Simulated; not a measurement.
# V_Mg-V_O in MgO (Fm-3m), charge −1

Wanted: the geometry of V_Mg-V_O at charge −1 in MgO (Fm-3m), and the states that it brings. We take a cell of 54 host atoms with 1 Mg and 1 O taken out.

Calculated with an electronic-structure code; plane-wave PAW DFT, r2SCAN; relaxation and single points of a defect supercell at fixed charge in a uniform background.

### Step 1. The structure

The cell holds 52 atoms: 26 Mg and 26 O. Its edges and angles: a = 8.925 Å, b = 8.925 Å, c = 8.925 Å, α = 60.0°, β = 60.0°, γ = 60.0°. It derives from MgO (space group Fm-3m). Nearest the centre at fractional (0.583, 0.583, 0.417): Mg32 at 2.35 Å, Mg44 at 2.35 Å, Mg34 at 2.35 Å, O31 at 2.35 Å, Mg46 at 2.35 Å, O43 at 2.35 Å, O33 at 2.35 Å, O45 at 2.35 Å. The cell carries charge −1.

Screening for the image-charge correction: ε∞ = 3.24, ε0 = 10.37, from a response run on this crystal (DFPT, PBEsol) at that run's own cell.

The cell's shortest repeat is 8.9 Å.

The run is spin-polarised, with the moment locked to 1 μB.

### Step 2. Relaxation, r2SCAN

Random displacements of about 0.05 Å break the site symmetry at the start, so that the relaxation can reach a distorted minimum if there is one. Forces are taken at one point at (¼, ¼, ¼). The cell holds 1 electron more than the neutral one, with a uniform background that keeps it neutral on the whole. The electron count is odd, so at least one spin is unpaired; this run locks the moment at 1 μB.

qm1_M1.relax/input.yaml reads:

```yaml
crystal:
  lattice:
    - [0.0, 6.31124291, 6.31124291]
    - [6.31124291, 0.0, 6.31124291]
    - [6.31124291, 6.31124291, 0.0]
  atoms:
    - { symbol: Mg, position: [0.0, 0.0, 0.0] }
    - { symbol: O, position: [0.16666667, 0.16666667, 0.16666667] }
    - { symbol: Mg, position: [0.0, 0.0, 0.33333333] }
    - { symbol: O, position: [0.16666667, 0.16666667, 0.5] }
    - { symbol: Mg, position: [0.0, 0.0, 0.66666667] }
    - { symbol: O, position: [0.16666667, 0.16666667, 0.83333333] }
    - { symbol: Mg, position: [0.0, 0.33333333, 0.0] }
    - { symbol: O, position: [0.16666667, 0.5, 0.16666667] }
    - { symbol: Mg, position: [0.0, 0.33333333, 0.33333333] }
    - { symbol: O, position: [0.16666667, 0.5, 0.5] }
    - { symbol: Mg, position: [0.0, 0.33333333, 0.66666667] }
    - { symbol: O, position: [0.16666667, 0.5, 0.83333333] }
    - { symbol: Mg, position: [0.0, 0.66666667, 0.0] }
    - { symbol: O, position: [0.16666667, 0.83333333, 0.16666667] }
    - { symbol: Mg, position: [0.0, 0.66666667, 0.33333333] }
    - { symbol: O, position: [0.16666667, 0.83333333, 0.5] }
    - { symbol: Mg, position: [0.0, 0.66666667, 0.66666667] }
    - { symbol: O, position: [0.16666667, 0.83333333, 0.83333333] }
    - { symbol: Mg, position: [0.33333333, 0.0, 0.0] }
    - { symbol: O, position: [0.5, 0.16666667, 0.16666667] }
    - { symbol: Mg, position: [0.33333333, 0.0, 0.33333333] }
    - { symbol: O, position: [0.5, 0.16666667, 0.5] }
    - { symbol: Mg, position: [0.33333333, 0.0, 0.66666667] }
    - { symbol: O, position: [0.5, 0.16666667, 0.83333333] }
    - { symbol: Mg, position: [0.33333333, 0.33333333, 0.0] }
    - { symbol: O, position: [0.5, 0.5, 0.16666667] }
    - { symbol: Mg, position: [0.33333333, 0.33333333, 0.33333333] }
    - { symbol: Mg, position: [0.33333333, 0.33333333, 0.66666667] }
    - { symbol: O, position: [0.5, 0.5, 0.83333333] }
    - { symbol: Mg, position: [0.33333333, 0.66666667, 0.0] }
    - { symbol: O, position: [0.5, 0.83333333, 0.16666667] }
    - { symbol: Mg, position: [0.33333333, 0.66666667, 0.33333333] }
    - { symbol: O, position: [0.5, 0.83333333, 0.5] }
    - { symbol: Mg, position: [0.33333333, 0.66666667, 0.66666667] }
    - { symbol: O, position: [0.5, 0.83333333, 0.83333333] }
    - { symbol: Mg, position: [0.66666667, 0.0, 0.0] }
    - { symbol: O, position: [0.83333333, 0.16666667, 0.16666667] }
    - { symbol: Mg, position: [0.66666667, 0.0, 0.33333333] }
    - { symbol: O, position: [0.83333333, 0.16666667, 0.5] }
    - { symbol: Mg, position: [0.66666667, 0.0, 0.66666667] }
    - { symbol: O, position: [0.83333333, 0.16666667, 0.83333333] }
    - { symbol: Mg, position: [0.66666667, 0.33333333, 0.0] }
    - { symbol: O, position: [0.83333333, 0.5, 0.16666667] }
    - { symbol: Mg, position: [0.66666667, 0.33333333, 0.33333333] }
    - { symbol: O, position: [0.83333333, 0.5, 0.5] }
    - { symbol: Mg, position: [0.66666667, 0.33333333, 0.66666667] }
    - { symbol: O, position: [0.83333333, 0.5, 0.83333333] }
    - { symbol: Mg, position: [0.66666667, 0.66666667, 0.0] }
    - { symbol: O, position: [0.83333333, 0.83333333, 0.16666667] }
    - { symbol: O, position: [0.83333333, 0.83333333, 0.5] }
    - { symbol: Mg, position: [0.66666667, 0.66666667, 0.66666667] }
    - { symbol: O, position: [0.83333333, 0.83333333, 0.83333333] }
  host:
    repeats: [3, 3, 3]
    atoms:
      - { symbol: Mg, position: [0.0, 0.0, 0.0] }
      - { symbol: O, position: [0.5, 0.5, 0.5] }
total_charge: -1
basis:
  ecutwfc: 500
  xc_grid: 2
hamiltonian:
  xc: r2scan
  pseudopotentials: { kind: paw, paw: { folder: soft_1 } }
kpoints:
  mp_grid: { grid: [1, 1, 1], shift: [0.25, 0.25, 0.25] }
magnetization:
  spin_polarized: true
  initial_magnetization: 1
  spin_locking: { lock_magnetization: hard }
scf:
  occupations: { method: fixed }
  max_iter: 60
output:
  forces: true
  charged_corrections:
    epsilon: 3.24
    static_epsilon: 10.37
    defect_position: [0.583333, 0.583333, 0.416667]
relax:
  f_tol: 0.02
  max_steps: 80
  random_displacement: { amplitude: 0.05, seed: 3367 }
checkpoint:
  write: "../qm1_M1.relax.run"
  compress: false
  write_wavefunctions: true
  write_every: 100000
```

Run with:

```sh
> dft run input.yaml --threads 4 --pin off --max-ram 7536MiB --backend cpu --events-out ev --progress --plain --runs-dir out
```

Numbers of over 12 decimals in the logs are rounded to 6 here.

The log of the run:

```text
[... repeated set-up lines and file paths are left out, and long positions are rounded to six places ...]
Warning: This run holds its total moment fixed (magnetization.spin_locking.lock_magnetization: hard) and mixes its density by anderson or broyden (scf.mixing.algorithm, typed or taken by auto). [...]
Engine: dft, x86_64-unknown-linux-gnu
Pseudopotentials: kind: paw
Pseudopotential: Mg, paw, valence charge 10, recommended cutoff 500 eV (meta_gga), soft_1/Mg.paw
Pseudopotential: O, paw, valence charge 6, recommended cutoff 500 eV (meta_gga), soft_1/O.paw
Functional definition: r2SCAN
  parameter k0 = 0.174
  parameter k1 = 0.065
  parameter a1 = 4.9479
  exchange = r2scan_x(k0 = k0, k1 = k1, a1 = a1)
  correlation = r2scan_c
Crystal: 52 atoms, lattice volume = 502.776 Å³
Basis set: ecut = 500 eV, 12675 PW (Γ), exchange–correlation on 144×144×144 points (8 copies of the dense FFT grid, shifted against one another)
Bands: 261, of which v1, the nominal top of the filled ones, is band 209 counted from 1 (208 counted from 0)
Symmetry: 1 space group operations
k-points: 1
Non-local potential: Mg, projectors of the file, l = 0: 3, l = 1: 2, l = 2: 1
Non-local potential: O, projectors of the file, l = 0: 2, l = 1: 2, l = 2: 1
PAW form: soft (Blöchl's): semilocal exchange-correlation on the pseudo side does not see the compensation charge
PAW frozen core: Mg, regenerated for the run's functional (the file was generated under x = pbe(κ = 0.804, μ = 0.219515), c = pbe(β = 0.066725))
PAW frozen core: O, regenerated for the run's functional (the file was generated under x = pbe(κ = 0.804, μ = 0.219515), c = pbe(β = 0.066725))
PAW one-centre angular grid: Mg, 302 points (default); XC on 224 Gauss nodes
PAW one-centre angular grid: O, 302 points (default); XC on 160 Gauss nodes
Initial density: superposition of atomic densities (chi_scale 0.1, normalization cell, long waves kept (reshape's long-wave potential 0.28 eV rms))
Starting moments: Σ|m| = 1 μB on 52 of 52 sites
Initial wavefunctions: pseudopotential atomic-orbital guess
Functional: x = r2scan, c = r2scan; τ floored in thin density (d = 2e-4 eV/Å³)
SCF iter   1: F=—  HF=-64927.986675 eV  |F-HF|=—  |Δ(HF+E_count)|=         —  Δρ=3.85e-2 (↑3.48e-2 ↓3.85e-2)  dr2=1.42e1  dr2_τ=4.37e-1  dr2_m=8.88e-2  M=1.000 μB ∫|m|=1.055 μB  β_m=1.20  ethr=3.10e-3  ⟨swp⟩=5.0  Hψ=1517  notcnv=0  defer=98
preconditioner: auto → Resta (q_TF=auto, 2.645 Å⁻¹)  ε∞=3.0  [insulator: Δε(μ)=1.426 eV  Ē_g=16.752 eV  n_scr=168 (ndim 8)  ℏωp=23.9 eV  f_vac=0.003  ε∞_Penn≈3.0]
spin=Collinear: Resta preconditioning applied to the charge; magnetization (m = ρ↑ − ρ↓) channel mixes plain (no charge-response kernel on spin).
SCF iter   2: F=—  HF=-64934.625080 eV  |F-HF|=—  |Δ(HF+E_count)|=    6.64e0  Δρ=2.59e-2 (↑2.59e-2 ↓2.53e-2)  dr2=7.63e0  dr2_τ=8.68e-2  dr2_m=1.74e-3  M=1.000 μB ∫|m|=1.123 μB  β_m=1.20  ethr=3.10e-3  ⟨swp⟩=3.5  Hψ=828  notcnv=0  defer=100  κ⁻¹=1.0e0(r=1)
SCF iter   3: F=—  HF=-64938.181118 eV  |F-HF|=—  |Δ(HF+E_count)|=    3.56e0  Δρ=9.53e-3 (↑8.87e-3 ↓9.53e-3)  dr2=1.11e0  dr2_τ=2.80e-2  dr2_m=5.36e-3  M=1.000 μB ∫|m|=1.094 μB  β_m=1.20  ethr=1.83e-3  ⟨swp⟩=2.0  Hψ=864  notcnv=0  defer=99  κ⁻¹=1.3e-1(r=2)
SCF iter   4: F=—  HF=-64939.208263 eV  |F-HF|=—  |Δ(HF+E_count)|=    1.03e0  Δρ=4.06e-3 (↑3.88e-3 ↓4.06e-3)  dr2=1.28e-1  dr2_τ=2.72e-3  dr2_m=1.03e-3  M=1.000 μB ∫|m|=1.085 μB  β_m=1.20  ethr=2.66e-4  ⟨swp⟩=3.5  Hψ=801  notcnv=0  defer=101  κ⁻¹=1.0e-2(r=3)
SCF iter   5: F=—  HF=-64939.242507 eV  |F-HF|=—  |Δ(HF+E_count)|=   3.42e-2  Δρ=1.85e-3 (↑1.85e-3 ↓1.68e-3)  dr2=2.79e-2  dr2_τ=5.13e-4  dr2_m=6.74e-4  M=1.000 μB ∫|m|=1.081 μB  β_m=1.20  ethr=3.08e-5  ⟨swp⟩=2.5  Hψ=847  notcnv=0  defer=101  κ⁻¹=4.3e-3(r=4)
SCF iter   6: F=—  HF=-64939.260697 eV  |F-HF|=—  |Δ(HF+E_count)|=   1.82e-2  Δρ=4.71e-4 (↑4.64e-4 ↓4.71e-4)  dr2=1.94e-3  dr2_τ=6.36e-5  dr2_m=3.68e-5  M=1.000 μB ∫|m|=1.080 μB  β_m=1.20  ethr=6.69e-6  ⟨swp⟩=2.5  Hψ=847  notcnv=0  defer=101  κ⁻¹=3.8e-4(r=5)
SCF iter   7: F=—  HF=-64939.264655 eV  |F-HF|=—  |Δ(HF+E_count)|=   3.96e-3  Δρ=2.94e-4 (↑2.90e-4 ↓2.94e-4)  dr2=6.15e-4  dr2_τ=2.51e-5  dr2_m=3.96e-6  M=1.000 μB ∫|m|=1.081 μB  β_m=1.20  ethr=4.66e-7  ⟨swp⟩=2.0  Hψ=683  notcnv=0  defer=101  κ⁻¹=6.7e-5(r=6)
SCF iter   8: F=—  HF=-64939.266418 eV  |F-HF|=—  |Δ(HF+E_count)|=   1.76e-3  Δρ=1.41e-4 (↑1.40e-4 ↓1.41e-4)  dr2=1.54e-4  dr2_τ=5.73e-6  dr2_m=8.96e-7  M=1.000 μB ∫|m|=1.081 μB  β_m=1.20  ethr=1.47e-7  ⟨swp⟩=2.0  Hψ=844  notcnv=0  defer=101  κ⁻¹=1.2e-5(r=7)
SCF iter   9: F=—  HF=-64939.266751 eV  |F-HF|=—  |Δ(HF+E_count)|=   3.34e-4  Δρ=3.86e-5 (↑3.86e-5 ↓3.65e-5)  dr2=1.54e-5  dr2_τ=3.70e-7  dr2_m=2.80e-7  M=1.000 μB ∫|m|=1.080 μB  β_m=1.20  ethr=3.70e-8  ⟨swp⟩=2.0  Hψ=844  notcnv=0  defer=101  κ⁻¹=3.0e-6(r=8)
SCF iter  10: F=—  HF=-64939.266763 eV  |F-HF|=—  |Δ(HF+E_count)|=   1.12e-5  Δρ=2.08e-5 (↑2.08e-5 ↓2.07e-5)  dr2=3.45e-6  dr2_τ=1.14e-7  dr2_m=3.04e-8  M=1.000 μB ∫|m|=1.080 μB  β_m=1.20  ethr=2.40e-9  ⟨swp⟩=4.0  Hψ=1366  notcnv=0  κ⁻¹=3.7e-7(r=8)
SCF iter  11: F=-64939.266776 eV  HF=-64939.266773 eV  |F-HF|=3.34e-6  |Δ(HF+E_count)|=   1.01e-5  Δρ=1.15e-5 (↑1.15e-5 ↓1.15e-5)  dr2=1.13e-6  dr2_τ=3.90e-8  dr2_m=9.90e-9  M=1.000 μB ∫|m|=1.080 μB  ethr=8.27e-10  ⟨swp⟩=3.0  Hψ=1323  notcnv=0
SCF 1 converged in 11 iterations: F = -64939.266776 eV  dr2 = 1.13e-6
  greatest PAW one-centre occupation: 1.000 electrons in one spin orbital (limit 2), on the Mg atom at site 26 (counted from 0), in its partial waves of l = 0
relax step   1: F+E_penalty+E_count = -64939.26677599 eV  Δ(F+E_penalty+E_count) = +0.000e0 eV  max|allowed force component| = 1.907e0 eV/Å  Δτ_max = 0.0000 Å  (11 SCF iters, dr2 threshold 1.00e-5 eV, accepted)
[... the SCF cycles and remarks between the steps are left out from here to the last step ...]
relax step   2: F+E_penalty+E_count = -64941.01049178 eV  Δ(F+E_penalty+E_count) = -1.744e0 eV  max|allowed force component| = 8.272e-1 eV/Å  Δτ_max = 0.1213 Å  (8 SCF iters, dr2 threshold 1.00e-4 eV, accepted)
relax step   3: F+E_penalty+E_count = -64941.40643680 eV  Δ(F+E_penalty+E_count) = -3.959e-1 eV  max|allowed force component| = 3.370e-2 eV/Å  Δτ_max = 0.0596 Å  (8 SCF iters, dr2 threshold 4.28e-5 eV, accepted)
relax step   4: F+E_penalty+E_count = -64941.40643724 eV  Δ(F+E_penalty+E_count) = -4.387e-7 eV  max|allowed force component| = 3.397e-2 eV/Å  Δτ_max = 0.0000 Å  (5 SCF iters, accepted)
SCF iter   1: F=—  HF=-64941.406400 eV  |F-HF|=—  |Δ(HF+E_count)|=         —  Δρ=1.78e-4 (↑1.63e-4 ↓1.78e-4)  dr2=2.89e-4  dr2_τ=4.83e-4  dr2_m=1.18e-6  M=1.000 μB ∫|m|=1.071 μB  β_m=1.20  ethr=8.31e-7  ⟨swp⟩=5.0  Hψ=1004  notcnv=0  defer=101
SCF iter   2: F=—  HF=-64941.406435 eV  |F-HF|=—  |Δ(HF+E_count)|=   3.49e-5  Δρ=1.24e-4 (↑1.24e-4 ↓1.22e-4)  dr2=1.53e-4  dr2_τ=3.54e-6  dr2_m=3.39e-8  M=1.000 μB ∫|m|=1.071 μB  β_m=1.20  ethr=6.93e-8  ⟨swp⟩=2.0  Hψ=948  notcnv=0  defer=101  κ⁻¹=1.0e0(r=1)
SCF iter   3: F=—  HF=-64941.406478 eV  |F-HF|=—  |Δ(HF+E_count)|=   4.32e-5  Δρ=5.79e-5 (↑5.51e-5 ↓5.79e-5)  dr2=3.41e-5  dr2_τ=7.88e-7  dr2_m=5.91e-8  M=1.000 μB ∫|m|=1.071 μB  β_m=1.20  ethr=3.66e-8  ⟨swp⟩=2.0  Hψ=840  notcnv=0  defer=96  κ⁻¹=9.1e-2(r=2)
SCF iter   4: F=—  HF=-64941.407065 eV  |F-HF|=—  |Δ(HF+E_count)|=   5.86e-4  Δρ=1.45e-5 (↑1.38e-5 ↓1.45e-5)  dr2=2.60e-6  dr2_τ=3.51e-8  dr2_m=1.21e-8  M=1.000 μB ∫|m|=1.071 μB  β_m=1.20  ethr=8.18e-9  ⟨swp⟩=2.0  Hψ=841  notcnv=0  defer=96  κ⁻¹=3.4e-3(r=3)
SCF iter   5: F=—  HF=-64941.407066 eV  |F-HF|=—  |Δ(HF+E_count)|=   1.20e-6  Δρ=7.73e-6 (↑7.73e-6 ↓6.03e-6)  dr2=5.05e-7  dr2_τ=8.58e-9  dr2_m=1.07e-8  M=1.000 μB ∫|m|=1.071 μB  β_m=1.20  ethr=6.22e-10  ⟨swp⟩=2.0  Hψ=829  notcnv=0  defer=96  κ⁻¹=6.5e-4(r=4)
SCF iter   6: F=—  HF=-64941.407066 eV  |F-HF|=—  |Δ(HF+E_count)|=   1.88e-7  Δρ=4.79e-6 (↑4.02e-6 ↓4.79e-6)  dr2=2.11e-7  dr2_τ=3.88e-9  dr2_m=1.90e-9  M=1.000 μB ∫|m|=1.071 μB  β_m=1.20  ethr=1.21e-10  ⟨swp⟩=2.0  Hψ=505  notcnv=0  defer=96  κ⁻¹=1.2e-4(r=5)
SCF iter   7: F=-64941.407066 eV  HF=-64941.407066 eV  |F-HF|=1.01e-8  |Δ(HF+E_count)|=   1.00e-7  Δρ=9.13e-7 (↑9.13e-7 ↓8.76e-7)  dr2=1.18e-8  dr2_τ=2.30e-10  dr2_m=3.48e-10  M=1.000 μB ∫|m|=1.071 μB  ethr=2.40e-11  ⟨swp⟩=3.5  Hψ=1364  notcnv=0
SCF 5 converged in 7 iterations: F = -64941.407066 eV  dr2 = 1.18e-8
relax step   5: F+E_penalty+E_count = -64941.40706632 eV  Δ(F+E_penalty+E_count) = -6.291e-4 eV  max|allowed force component| = 3.633e-3 eV/Å  Δτ_max = 0.0047 Å  (7 SCF iters, accepted)
NSCF: frozen V_eff on 1 k-points
the band table was solved once a step of the walk had ended and its energy, with any forces and stress, was formed, with the checks that follow a solve (2265 applications of the Hamiltonian). They found nothing against the state; [...]
iter 1 solved again at ethr=2.86e-12 eV; its pass at ethr=3.10e-3 eV (dr2=1.19e-8 eV) is discarded
SCF iter   1: F=—  HF=-64941.407066 eV  |F-HF|=—  |Δ(HF+E_count)|=         —  Δρ=9.12e-7 (↑9.12e-7 ↓8.75e-7)  dr2=1.17e-8  dr2_τ=2.30e-10  dr2_m=3.49e-10  M=1.000 μB ∫|m|=1.071 μB  β_m=1.20  ethr=2.86e-12  ⟨swp⟩=2.0  Hψ=1858  notcnv=0
SCF iter   2: F=-64941.407066 eV  HF=-64941.407066 eV  |F-HF|=5.73e-9  |Δ(HF+E_count)|=   5.61e-9  Δρ=6.44e-7 (↑6.35e-7 ↓6.44e-7)  dr2=7.03e-9  dr2_τ=1.08e-10  dr2_m=1.56e-11  M=1.000 μB ∫|m|=1.071 μB  ethr=2.82e-12  ⟨swp⟩=2.0  Hψ=947  notcnv=0
SCF 6 converged in 2 iterations: F = -64941.407066 eV  dr2 = 7.03e-9
NSCF: frozen V_eff on 1 k-points
the band table was solved once a step of the walk had ended and its energy, with any forces and stress, was formed, with the checks that follow a solve (1571 applications of the Hamiltonian). They found nothing against the state; [...]
SCF converged after 2 iterations
Stability not checked: this state was not tested for a lower state beside it, because the mixer in use, unlike msr1, does not test its closes by its own steps (another_mixer; see scf.mixing.algorithm and scf.lower_state_search)
Magnetization: 1.0000 μB (209.0000 up, 208.0000 down)
Absolute magnetization: 1.0636 μB (∫|ρ↑−ρ↓|, with the PAW one-centre terms)
Spin contamination: 0.0019 ħ² per cell (⟨S²⟩ above its minimum at these occupations)
Per-site moments (μB) at R_I (Å): [(2.5372068580485614e-5, 0.818061), (0.000431105, 0.864523), (0.000949748, 0.863737), [... 49 left out ...]
Free energy (F): -64941.407066 eV
Harris-Foulkes:  -64941.407066 eV  (|F-HF|=5.73e-9)
Internal energy: -64941.407066 eV  (E = F + TS)
E sigma→0 (E₀):  -64941.407066 eV
Fermi energy:    9.417052 (↑ 9.417052, ↓ 7.366875) eV
--- Per-component energies (eV) ---
  E_band       = -8336.943672
  E_kinetic    = 6369.096178
  E_local      = -46179.186263  (includes V_loc(G=0)·N_el)
  E_nonlocal   = 6416.366189
  E_hartree    = 15602.972294
  E_xc         = -2572.935753
  E_vxc        = -3706.670938  (∫ρ·V_xc dr)
  E_paw        = -12199.408305  (= ΣΔE_a)
  E_vpaw       = -2679.461255  (= ΣTr[D̂ρ^β])
  E_aug_tail   = 0.006944  (compensation charges beyond the density's cutoff)
  E_vtau       = 236.958927  (kinetic-family band-sum trace: ∫τ·v_τ [+ j·A + Jᵃ·Aᵃ] dr)
  E_ewald      = -32376.806472
  E_core_change = -1.511879  (= ΣΔE_core)
  E_smearing   = -0.000000  (= −TS)
  E_closure    = 0.000000  (closes the sum)
  E_deformation_potential = -17.658951  (in the stress; not in F)
  Σ components = -64941.407066   (vs F -64941.407066, Δ=0.00e0)
--- Forces (eV/Å), atoms counted from 1 ---
  atom   1  Mg    -0.00016621    -0.00011741     0.00033020
  atom   2  O      0.00028911    -0.00024664    -0.00111477
  [... 23 atoms left out ...]
  atom  26  O      0.00044905     0.00105138    -0.00069826
  [... 1 atom left out ...]
  atom  28  Mg     0.00039457     0.00012846    -0.00098040
  [... 2 atoms left out ...]
  atom  31  O      0.00056548     0.00069950     0.00018696
  atom  32  Mg     0.00059485    -0.00378175    -0.00052363
  atom  33  O     -0.00062406    -0.00093519    -0.00143814
  atom  34  Mg     0.00181719    -0.00044827     0.00013417
  [... 8 atoms left out ...]
  atom  43  O      0.00256964     0.00039785    -0.00072984
  atom  44  Mg    -0.00323182    -0.00060721     0.00016419
  atom  45  O     -0.00098650    -0.00048175    -0.00252296
  atom  46  Mg     0.00003777     0.00199251    -0.00017606
  [... 6 atoms left out ...]
  max |Σ_I F_I| component: 1.86e-2 eV/Å
--- Charged-cell corrections in eV (Makov–Payne, q = -1.000 e, ε = 10.370) ---
  F (periodic)     = -64941.407066  (uncorrected; the corrections below are reported, never added to it)
  E_corr1          = +0.252188  (monopole, q²α_M/2εL)
  F Makov-Payne    = -64941.154878  (F + E_corr1; no measured alignment; for a localised charge, not one spread in a band: unchecked)
  no potential alignment in this run, which stands beside a crystal: run the host's input off dft write-host-input, and read the two finished runs by dft place-levels (neither reads a slab, a wire or a sheet, whose cell leaves a vacuum)
--- Band table (eV) ---
  k-point 0 ↑: bands = ["-68.0483", "-68.0186", "-68.0176", "-68.0149", [... 253 left out ...] "20.7523", "20.8100", "20.8540", "20.8992"]
  k-point 0 ↓: bands = ["-68.0371", "-68.0101", "-68.0091", "-68.0062", [... 253 left out ...] "20.7727", "20.8256", "20.8629", "20.9116"]
--- Relaxed structure (5 steps of the walk, 5 accepted, 0 SCFs on fresh bases) ---
  F+E_penalty+E_count = -64941.40706632 eV   max|allowed force component| = 3.633e-3 eV/Å
  atoms:
    - { symbol: Mg, position: [-0.000947, 1.635474810604342e-5, 2.11895219406596e-5] }
    - { symbol: O, position: [0.166155, 0.167059, 0.165893] }
    [... 23 atoms left out ...]
    - { symbol: O, position: [0.499168, 0.500121, 0.167975] }
    [... 1 atom left out ...]
    - { symbol: Mg, position: [0.328928, 0.329876, 0.670067] }
    [... 2 atoms left out ...]
    - { symbol: O, position: [0.488213, 0.842574, 0.157361] }
    - { symbol: Mg, position: [0.329906, 0.677166, 0.322764] }
    - { symbol: O, position: [0.488185, 0.842819, 0.511046] }
    - { symbol: Mg, position: [0.330016, 0.677329, 0.669066] }
    [... 8 atoms left out ...]
    - { symbol: O, position: [0.841688, 0.489113, 0.157326] }
    - { symbol: Mg, position: [0.676248, 0.330824, 0.322750] }
    - { symbol: O, position: [0.841895, 0.489126, 0.511032] }
    - { symbol: Mg, position: [0.676390, 0.330978, 0.669049] }
    [... 6 atoms left out ...]
```

It took 2.2 min on 4 threads of Intel Xeon Platinum 8259CL at 2.50GHz (Skylake/Cascade Lake), shared host; peak memory 2.4 GiB.

Step by step:

```tsv
step	energy less that of the first step (eV)	largest force component (eV/Å)
1	0.0000	1.9069
2	-1.7437	0.8272
3	-2.1397	0.0337
4	-2.1397	0.0340
5	-2.1403	0.0036
```

The atoms that moved most (Å, from the sites as typed, ahead of the random displacement, the mean shift of all atoms taken out):

```tsv
atom	dx	dy	dz	length
O33	0.130	0.001	-0.015	0.130
O45	0.001	0.129	-0.015	0.130
O43	-0.128	0.000	-0.016	0.129
O31	0.000	-0.127	-0.016	0.128
O49	0.001	0.001	0.114	0.114
Mg15	0.000	-0.071	-0.070	0.100
Mg38	-0.071	-0.001	-0.070	0.100
Mg36	0.000	0.071	-0.069	0.099
```

The largest force component ends at 0.0036 eV/Å, within the tolerance of 0.02 eV/Å. The energy fell by 2.14 eV, counted from the randomly displaced start.

The atoms nearest to the centre after the run:

```tsv
atom	distance (Å)
Mg46	2.401
Mg34	2.406
Mg44	2.407
Mg32	2.412
O45	2.457
O43	2.460
O33	2.462
O31	2.465
```

[end of part 1 of 2]

[Logs are printed without paths, hosts, clocks, repeated set-up lines and the standing remarks that a program may print on its own settings, such as how far it seeks lower states.]

[Hosts, paths, dates, database ids (printed as entryN), source tags and the programs' standing remarks are cut or masked in the printed files.]

[A defect's name tells the site on which it was built; relaxed atoms can leave that site.]

[For some hosts the program warned that the k-mesh of the response run may be too coarse for force constants and the static dielectric constant; such warnings are not shown here.]
